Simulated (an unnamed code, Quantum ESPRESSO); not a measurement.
Li2O, space group Fm-3m: Raman spectrum.

Computed with Quantum ESPRESSO 8.0 development, patched: DFT LDA, scalar-relativistic, plane waves, PseudoDojo norm-conserving pseudopotentials. Run with cutoff 84 Ry, 8×8×8 k-mesh, fixed occupations, acoustic sum rule “simple”.

Degenerate modes summed. Raman lines, with heights relative to the strongest:

```csv
position (cm⁻¹),lines merged,label,"Raman activity, relative"
481,3,T1u,0.0
563,3,T2g,100
```

Q: What are the main numbers here, and why do they look so?

The Raman spectrum is led by the line at 563 cm⁻¹ (T2g). 3 atoms give 6 optical modes at Γ; symmetry groups them and decides which can show, and 1 distinct line is stronger than 1 % of the strongest. The crystal has an inversion centre, so only even (g) modes are Raman active.

Wall times in the study that this comes from, which may hold more runs than are used here (LDA, Li2O, 3 atoms, k-mesh 8×8×8, cutoff 84 Ry), on shared hosts:

| program | run | hardware | wall time |
| --- | --- | --- | --- |
| Quantum ESPRESSO's pw.x | SCF | 2 MPI ranks of AMD EPYC 9R14 (Zen 4) | 4 s |
| Quantum ESPRESSO's ph.x | phonons by linear response | 2 MPI ranks of AMD EPYC 9R14 (Zen 4) | 2 min |
| Quantum ESPRESSO's dynmat.x | zone-centre modes, IR and Raman | 1 thread of AMD EPYC 9R14 (Zen 4) | 0.7 s |

Each time is that of one step. Some steps read the files of earlier runs, which need not all be listed here.

[Host names and launcher messages were left out of these logs when they were recorded.]

[Logs are printed without paths, hosts, clocks, repeated set-up lines and the standing remarks that a program may print on its own settings, such as how far it seeks lower states.]

[Hosts, paths, dates, database ids (printed as entryN), source tags and the programs' standing remarks are cut or masked in the printed files.]
